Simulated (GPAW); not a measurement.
**InP: convergence and level of theory in optics**

Settings are changed, step by step, from a base run on InP. The cell comes from an older database entry, whose edges can differ from later determinations, mostly by under a per cent.

Calculated with GPAW 26.7.0; DFT, revPBE, plane-wave PAW (GPAW data sets), scalar-relativistic, RPA, optical limit.

The database entry behind the starting cell differs from later determinations by our own check (0.1 to 0.3 % short, probably kX units), so it need not match the best structure at ambient conditions.

## (1) Set-up

It takes space group F-43m (No. 216, cubic). Conventional cell: a = 5.861 Å, b = 5.861 Å, c = 5.861 Å, α = 90.00°, β = 90.00°, γ = 90.00°. In has 4 P at 2.54 Å nearest. Nearest to P lie 4 In at 2.54 Å. Farther neighbours are not listed.

## (2) Ground state

First the ground state: is it a metal or has it a gap?

This step: DFT, revPBE, plane-wave PAW (GPAW data sets), scalar-relativistic, ground state (GPAW 26.7.0).

The input, gs.py:

```python
from ase import Atoms
from ase.dft.bandgap import bandgap
from gpaw import GPAW, PW, FermiDirac

atoms = Atoms(['In', 'P'],
              cell=[[0.000000000000, 2.930500000000, 2.930500000000],
                    [2.930500000000, 0.000000000000, 2.930500000000],
                    [2.930500000000, 2.930500000000, 0.000000000000]],
              scaled_positions=[[0.000000000000, 0.000000000000, 0.000000000000],
                                [0.750000000000, 0.750000000000, 0.750000000000]],
              pbc=[True, True, True])
atoms.calc = GPAW(mode=PW(400), xc='revPBE', kpts={'size': (7, 7, 7), 'gamma': True},
                  occupations=FermiDirac(0.05), maxiter=150, txt='gs.txt')
print('energy (eV)', atoms.get_potential_energy())
print('Fermi level (eV)', atoms.calc.get_fermi_level())
print('valence electrons', atoms.calc.get_number_of_electrons())
print('gap (eV)', bandgap(atoms.calc, output=None)[0])
print('direct gap (eV)', bandgap(atoms.calc, direct=True, output=None)[0])
atoms.calc.write('gs.gpw')
```

On the command line:

```console
$ OMP_NUM_THREADS=1 python gs.py
```

Numbers of over 12 decimals in the logs are rounded to 6 here.

The program printed:

```text
__  _  _
 | _ |_)|_||  |
 |__||  | ||/\| - 26.7.0

Versions:
  Python: 3.12.14
  ASE:    3.29.0
  Numpy:  2.5.5
  Scipy:  1.18.1
  Libxc:  7.0.0

Input parameters:
  mode=PW(ecut=400.0),
  kpts=MonkhorstPack(size=(7, 7, 7), gamma=True),
  maxiter=150,
  occupations=Occupations(name='fermi-dirac', width=0.05, fixmagmom=False),
  xc=XC(name='revPBE')

Diagonalizing LCAO Hamiltonian
Converting LCAO to pw mode

[...]
|          1 |        -9.108 |     2.000 |
|          2 |        -9.108 |     2.000 |
[...]
|         11 |         9.096 |     0.000 |
|         12 |         9.096 |     0.000 |

Gap: 0.802 eV
Transition (v -> c):
  (s=0, k=0, n=8, [0.00, 0.00, 0.00]) -> (s=0, k=0, n=9, [0.00, 0.00, 0.00])
No difference between direct/indirect transitions

--- standard output ---
energy (eV) -7.875373
Fermi level (eV) 5.424944
valence electrons 18.0
gap (eV) 0.802332
direct gap (eV) 0.802332
[key lines of the parts left out:]
Converged in 9 steps
Free energy:      -7.875374
dipole moment: (-16.868443, -16.868443, -16.868443)  # |e|*Ang
```

Elapsed: 4.3 s, on 1 thread of Intel Xeon Platinum 8488C (Sapphire Rapids), shared host; peak memory 0.13 GiB.

Numbers from this step:

* energy: -7.875 eV
* Fermi energy: 5.425 eV
* gap on the k-mesh: 0.8023 eV
* direct gap on the mesh: 0.8023 eV
* electrons: 18

There is a gap, 0.80 eV on this mesh (points off the mesh can give less), so no carriers' term is needed.

## (3) Bands for the response

At the fixed density, many empty bands are solved on the mesh of the response, since the spectrum sums over them.

This step: DFT, revPBE, plane-wave PAW (GPAW data sets), scalar-relativistic, bands at fixed density (GPAW 26.7.0).

The input, nscf.py:

```python
from ase.dft.bandgap import bandgap
from gpaw import GPAW, FermiDirac

calc = GPAW('gs.gpw').fixed_density(kpts={'size': (16, 16, 16), 'gamma': True}, nbands=41, convergence={'bands': 35},
                                    occupations=FermiDirac(0.001), txt='nscf.txt')
print('gap (eV)', bandgap(calc, output=None)[0])
print('direct gap (eV)', bandgap(calc, direct=True, output=None)[0])
print('top band over the Fermi level (eV)', min(calc.get_eigenvalues(kpt=k)[34] for k in range(len(calc.get_ibz_k_points()))) - calc.get_fermi_level())
calc.write('full.gpw', mode='all')
```

On the command line:

```console
$ OMP_NUM_THREADS=1 python nscf.py
```

The program printed:

```text
Diagonalizing LCAO Hamiltonian
Converting LCAO to pw mode
convergence criteria:
- Maximum integral of absolute [eigenst]ate change: 4e-08 eV^2 / valence electron
maximum number of iterations: 150

SCF iterations
|iter     |      energy | eigst |  dens |
|iter:   1||             | +3.40 |       |
|iter:   2||             | +1.94 |       |
|iter:   3||             | +0.96 |       |
[...]
|iter:  14||             | -6.46 |       |
|iter:  15||             | -6.96 |       |
|iter:  16||             | -7.47c|       |
SCF steps: 16
  __  _  _
 | _ |_)|_||  |
 |__||  | ||/\| - 26.7.0

Versions:
  Python: 3.12.14
  ASE:    3.29.0
  Numpy:  2.5.5
  Scipy:  1.18.1
  Libxc:  7.0.0

Input parameters:
  mode=PW(ecut=400.0),
  convergence={'bands': 35},
  gpts=array([20, 20, 20]),
  kpts=MonkhorstPack(size=(16, 16, 16), gamma=True),
  maxiter=150,
  nbands=41,
  occupations=Occupations(name='fermi-dirac', width=0.001, fixmagmom=False),
  parallel={},
  xc=XC(name='revPBE')

--- standard output ---
gap (eV) 0.802332
direct gap (eV) 0.802332
top band over the Fermi level (eV) 29.618625
```

Run time: 79 s. Hardware: 1 thread; peak memory 0.25 GiB.

## (4) Dielectric function, RPA

Transitions between filled and empty bands, summed over the zone, give the optical response, so mesh, band count and broadening shape it.

The induced potential is part of this response.

This step: DFT, revPBE, plane-wave PAW (GPAW data sets), scalar-relativistic, RPA, optical limit (GPAW 26.7.0).

The input, df.py:

```python
from gpaw.response.df import DielectricFunction

df = DielectricFunction('full.gpw', frequencies={'type': 'nonlinear', 'domega0': 0.03, 'omega2': 8},
                        ecut=50,
                        eta=0.1,
                        nbands=35,
                        txt='df.txt')
for direction in ['x']:
    df.get_dielectric_function(xc='RPA', direction=direction, filename=f'df_{direction}.csv')
```

On the command line:

```console
$ OMP_NUM_THREADS=1 python df.py
```

The program printed:

```text
Using integrator: PointIntegrator
NonLinearFrequencyDescriptor(from 0.000 to 49.462 eV, 464 points)
Nonperiodic BCs:  [False False False]
Using integrator: PointIntegrator
NonLinearFrequencyDescriptor(from 0.000 to 49.462 eV, 464 points)
Nonperiodic BCs:  [False False False]

Calculating chi0 body with:
    Ground state adapter containing:
    Number of spins: 1
    Number of kpoints: 4096
    Number of irreducible kpoints: 145
    Number of completely occupied states: 9
    Number of partially occupied states: 9

    Linear response parametrization:
    q_c: [0.0, 0.0, 0.0]
[...]
Calculating chi0 optical extensions with:
    Ground state adapter containing:
    Number of spins: 1
    Number of kpoints: 4096
    Number of irreducible kpoints: 145
    Number of completely occupied states: 9
    Number of partially occupied states: 9

    Linear response parametrization:
    Number of frequency points: 464
    Planewave cutoff: 50.0
    Number of bands: 35
    Number of planewaves: 51
    Broadening (eta): 0.1
Integrating chi0 head and wings.

Symmetries of q_c:
    Direct symmetries (Uq -> q): 24
    Indirect symmetries (TUq -> q): 24
In total 48 allowed symmetries.

145 groups of equivalent kpoints. 96.4599609375% reduction.

Integral kind: spectral function wings
```

Wall time 11 s (1 thread); peak memory 0.28 GiB.

Read-outs, printed or worked out from the files:

```
electronic dielectric constant ε∞, mean over x, y and z (by symmetry where fewer were run) : 10.00
centre of weight of the strongest loss peak in the window                                  : 14.52 eV
```

The Im ε, E ∥ x has structure finer than the step of the table below, so its rows give means over 1 eV, whole bins alone (the curve runs from 0 to 29.5 eV). Peaks (eV: height): 2.9: 11.2, 4.4: 17.7, 5.7: 9.39.

Sum at mesh points, not converged in k; values under the direct gap are tails of Lorentzian lines. Table of Im ε, E ∥ x by photon energy; means over each step:

```
photon energy (eV)  Im ε, E ∥ x
                 1         1.20
                 2         3.64
                 3         8.96
                 4         11.9
                 5         10.9
                 6         7.22
                 7         4.12
                 8         2.61
                 9         1.80
                10         1.36
                11        0.911
                12        0.606
                13        0.532
                14        0.402
                15        0.313
                16        0.340
                17        0.379
                18        0.330
                19        0.316
                20        0.298
                21        0.243
                22        0.203
                23        0.182
                24        0.171
                25        0.182
                26        0.181
                27        0.164
                28        0.136
```

## (5) Bootstrap kernel with scissors of 1.5 eV

The bootstrap kernel takes its long-range strength from the dielectric function itself, with no typed parameter.

This step: DFT, revPBE, plane-wave PAW (GPAW data sets), scalar-relativistic, linear-response TDDFT with the bootstrap kernel, optical limit (GPAW 26.7.0).

Edit df.py of step 4 so:

```diff
@@ -6,4 +6,5 @@
                         nbands=35,
+                        eshift=1.5,
                         txt='df.txt')
 for direction in ['x']:
-    df.get_dielectric_function(xc='RPA', direction=direction, filename=f'df_{direction}.csv')
+    df.get_dielectric_function(xc='Bootstrap', direction=direction, filename=f'df_{direction}.csv')
```

On the command line:

```console
$ OMP_NUM_THREADS=1 python df.py
```

The program printed:

```text
Using integrator: PointIntegrator
NonLinearFrequencyDescriptor(from 0.000 to 49.462 eV, 464 points)
Nonperiodic BCs:  [False False False]
Using integrator: PointIntegrator
NonLinearFrequencyDescriptor(from 0.000 to 49.462 eV, 464 points)
Nonperiodic BCs:  [False False False]

Calculating chi0 body with:
    Ground state adapter containing:
    Number of spins: 1
    Number of kpoints: 4096
    Number of irreducible kpoints: 145
    Number of completely occupied states: 9
    Number of partially occupied states: 9

    Linear response parametrization:
    q_c: [0.0, 0.0, 0.0]
[...]
Calculating chi0 optical extensions with:
    Ground state adapter containing:
    Number of spins: 1
    Number of kpoints: 4096
    Number of irreducible kpoints: 145
    Number of completely occupied states: 9
    Number of partially occupied states: 9

    Linear response parametrization:
    Number of frequency points: 464
    Planewave cutoff: 50.0
    Number of bands: 35
    Number of planewaves: 51
    Broadening (eta): 0.1
Integrating chi0 head and wings.

Symmetries of q_c:
    Direct symmetries (Uq -> q): 24
    Indirect symmetries (TUq -> q): 24
In total 48 allowed symmetries.

145 groups of equivalent kpoints. 96.4599609375% reduction.

Integral kind: spectral function wings
```

Wall time 10 s (1 thread); peak memory 0.28 GiB.

Read-outs, printed or worked out from the files:

```
electronic dielectric constant ε∞, mean over x, y and z (by symmetry where fewer were run) : 8.170
main peak of Im epsilon, first axis                                                        : 5.826 eV
centre of weight of the strongest loss peak in the window                                  : 16.62 eV
```

The Im ε has structure finer than the step of the table below, so its rows give means over 1 eV, whole bins alone (the curve runs from 0 to 29.5 eV). Peaks (eV: height): base run 2.9: 11.2, 4.4: 17.7, 5.7: 9.39; bootstrap kernel with scissors of 1.5 eV 4.4: 14.4, 5.8: 18.7.

The runs together. The Im ε by photon energy; means over each step:

| photon energy (eV) | base run | bootstrap kernel with scissors of 1.5 eV |
| --- | --- | --- |
| 1 | 1.20 | 0.0791 |
| 2 | 3.64 | 0.715 |
| 3 | 8.96 | 2.88 |
| 4 | 11.9 | 10.2 |
| 5 | 10.9 | 10.8 |
| 6 | 7.22 | 14.8 |
| 7 | 4.12 | 7.20 |
| 8 | 2.61 | 4.77 |
| 9 | 1.80 | 2.73 |
| 10 | 1.36 | 2.08 |
| 11 | 0.911 | 1.42 |
| 12 | 0.606 | 1.09 |
| 13 | 0.532 | 0.711 |
| 14 | 0.402 | 0.537 |
| 15 | 0.313 | 0.490 |
| 16 | 0.340 | 0.356 |
| 17 | 0.379 | 0.301 |
| 18 | 0.330 | 0.383 |
| 19 | 0.316 | 0.352 |
| 20 | 0.298 | 0.319 |
| 21 | 0.243 | 0.324 |
| 22 | 0.203 | 0.260 |
| 23 | 0.182 | 0.233 |
| 24 | 0.171 | 0.190 |
| 25 | 0.182 | 0.181 |
| 26 | 0.181 | 0.179 |
| 27 | 0.164 | 0.185 |
| 28 | 0.136 | 0.180 |

ε∞ goes from 10.0 to 8.17 and the centre of weight of the strongest loss peak goes from 14.5 to 16.6 eV, at about the same cost with the bands' step included (this step alone took 10 s, against 11 s). Kernel and scissors change together here, so their effects are mixed.

## (6) One more variant

In this try the input is made faulty on purpose, to show what that does.

This step: DFT, revPBE, plane-wave PAW (GPAW data sets), scalar-relativistic, RPA, optical limit (GPAW 26.7.0).

The input, df.py:

```python
from gpaw.response.df import DielectricFunction

df = DielectricFunction('full.gpw', frequencies={'type': 'nonlinear', 'domega0': 0.03, 'omega2': 8},
                        ecut=50,
                        eta=0.1,
                        nbands=35,
                        txt='df.txt')
for direction in ['w']:
    df.get_dielectric_function(xc='RPA', direction=direction, filename=f'df_{direction}.csv')
```

On the command line:

```console
$ OMP_NUM_THREADS=1 python df.py
```

The program printed:

```text
Using integrator: PointIntegrator
NonLinearFrequencyDescriptor(from 0.000 to 49.462 eV, 464 points)
Nonperiodic BCs:  [False False False]
Using integrator: PointIntegrator
NonLinearFrequencyDescriptor(from 0.000 to 49.462 eV, 464 points)
Nonperiodic BCs:  [False False False]

Calculating chi0 body with:
    Ground state adapter containing:
    Number of spins: 1
    Number of kpoints: 4096
    Number of irreducible kpoints: 145
    Number of completely occupied states: 9
    Number of partially occupied states: 9

    Linear response parametrization:
    q_c: [0.0, 0.0, 0.0]
    Number of frequency points: 464
    Planewave cutoff: 50.0
    Number of bands: 35
    Number of planewaves: 51
    Broadening (eta): 0.1

Integrating chi0 body.

Symmetries of q_c:
    Direct symmetries (Uq -> q): 24
    Indirect symmetries (TUq -> q): 24
In total 48 allowed symmetries.

145 groups of equivalent kpoints. 96.4599609375% reduction.

Integral kind: spectral function

Calculating chi0 optical extensions with:
    Ground state adapter containing:
    Number of spins: 1
    Number of kpoints: 4096
    Number of irreducible kpoints: 145
    Number of completely occupied states: 9
    Number of partially occupied states: 9

    Linear response parametrization:
    Number of frequency points: 464
    Planewave cutoff: 50.0
    Number of bands: 35
    Number of planewaves: 51
    Broadening (eta): 0.1
Integrating chi0 head and wings.

Symmetries of q_c:
    Direct symmetries (Uq -> q): 24
    Indirect symmetries (TUq -> q): 24
In total 48 allowed symmetries.

145 groups of equivalent kpoints. 96.4599609375% reduction.

Integral kind: spectral function wings

--- standard output ---
[traceback left out]
KeyError: 'w'
```

Elapsed: 11 s, on 1 thread; peak memory 0.28 GiB.

The run ended with an error.

The fault put into the input: a direction that is no axis.

The cure is to go back to the base run's input.

## (7) Long-range kernel, α = 0.8 with scissors of 1.5 eV

The long-range kernel −α/q² adds an attraction of electron and hole with one typed parameter; it suits continuum excitons, not bound series.

This step: DFT, revPBE, plane-wave PAW (GPAW data sets), scalar-relativistic, linear-response TDDFT with the long-range kernel, α = 0.8, optical limit (GPAW 26.7.0).

The input, df.py:

```python
from gpaw.response.df import DielectricFunction

df = DielectricFunction('full.gpw', frequencies={'type': 'nonlinear', 'domega0': 0.03, 'omega2': 8},
                        ecut=50,
                        eta=0.1,
                        nbands=35,
                        eshift=1.5,
                        txt='df.txt')
for direction in ['x']:
    df.get_dielectric_function(xc='LR0.8', direction=direction, filename=f'df_{direction}.csv')
```

On the command line:

```console
$ OMP_NUM_THREADS=1 python df.py
```

The program printed:

```text
Using integrator: PointIntegrator
NonLinearFrequencyDescriptor(from 0.000 to 49.462 eV, 464 points)
Nonperiodic BCs:  [False False False]
Using integrator: PointIntegrator
NonLinearFrequencyDescriptor(from 0.000 to 49.462 eV, 464 points)
Nonperiodic BCs:  [False False False]

Calculating chi0 body with:
    Ground state adapter containing:
    Number of spins: 1
    Number of kpoints: 4096
    Number of irreducible kpoints: 145
    Number of completely occupied states: 9
    Number of partially occupied states: 9

    Linear response parametrization:
    q_c: [0.0, 0.0, 0.0]
[...]
Calculating chi0 optical extensions with:
    Ground state adapter containing:
    Number of spins: 1
    Number of kpoints: 4096
    Number of irreducible kpoints: 145
    Number of completely occupied states: 9
    Number of partially occupied states: 9

    Linear response parametrization:
    Number of frequency points: 464
    Planewave cutoff: 50.0
    Number of bands: 35
    Number of planewaves: 51
    Broadening (eta): 0.1
Integrating chi0 head and wings.

Symmetries of q_c:
    Direct symmetries (Uq -> q): 24
    Indirect symmetries (TUq -> q): 24
In total 48 allowed symmetries.

145 groups of equivalent kpoints. 96.4599609375% reduction.

Integral kind: spectral function wings
```

It took 12 s on 1 thread; peak memory 0.28 GiB.

Numbers from this step:

- electronic dielectric constant ε∞, mean over x, y and z (by symmetry where fewer were run): 11.79
- main peak of Im epsilon, first axis: 3.889 eV
- centre of weight of the strongest loss peak in the window: 16.37 eV

(Part 1 of 2 ends here.)

[Machine, clock and banner lines and Python warnings are left out of the logs.]

[Logs are printed without paths, hosts, clocks, repeated set-up lines and the standing remarks that a program may print on its own settings, such as how far it seeks lower states.]

[Hosts, paths, dates, database ids (printed as entryN), source tags and the programs' standing remarks are cut or masked in the printed files.]
